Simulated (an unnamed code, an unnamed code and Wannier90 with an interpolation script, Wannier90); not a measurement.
Rows from a G0W0 calculation on PbClF (Matlockite) (unnamed code; G0W0 on LDA, plane waves, PAW; 4×4×2 mesh, 458 empty bands, screening to 140 eV), in eV. Spin-orbit coupling is left out.

```
row                       k  band   start       Σx  Σc at the solution      Vxc
  A  (0.000, 0.000, -0.500)    c1   8.491   -7.849              -3.657  -12.336
  B  (0.000, 0.000, -0.500)    v4   4.337  -24.906               4.095  -19.943
  C  (0.000, 0.000, -0.500)    v1   5.394  -20.989               2.595  -17.497
  D  (0.000, 0.000, -0.500)    c2   9.997   -8.245              -4.023  -13.183
  E  (0.000, 0.000, -0.500)    v2   4.651  -21.226               3.188  -17.114
  F  (0.000, 0.000, -0.500)    c3  12.050   -9.277              -4.441  -14.789
```

Q: Work out each quasiparticle level and how far it moved.

The quasiparticle equation reads E = start + Σx + Σc(E) − Vxc.

```
row  E (eV)  shift (eV)
  A   9.322      +0.830
  B   3.468      −0.869
  C   4.496      −0.897
  D  10.912      +0.915
  E   3.727      −0.924
  F  13.122      +1.071
```

The gap over the computed points goes from 3.10 eV to 4.83 eV.

Limits: not at the basis limit; no spin-orbit coupling; coarse k mesh.

Cost of the run (unnamed code, G0W0, LDA, PbClF, 6 atoms, k-mesh 4×4×2, cutoff 420 eV, 458 empty bands, screening cutoff 140 eV, contour deformation): 8.8 min of wall time on 4 threads of Arm Neoverse V1, shared host.

[Paths, hosts, dates, memory and timing lines, banners, echoed tables and standing remarks are left out of the program output.]

[Logs are printed without paths, hosts, clocks, repeated set-up lines and the standing remarks that a program may print on its own settings, such as how far it seeks lower states.]

[Runs of the session that timed out or met a known fault of the program may be left out.]

[Hosts, paths, dates, database ids (printed as entryN), source tags and the programs' standing remarks are cut or masked in the printed files.]
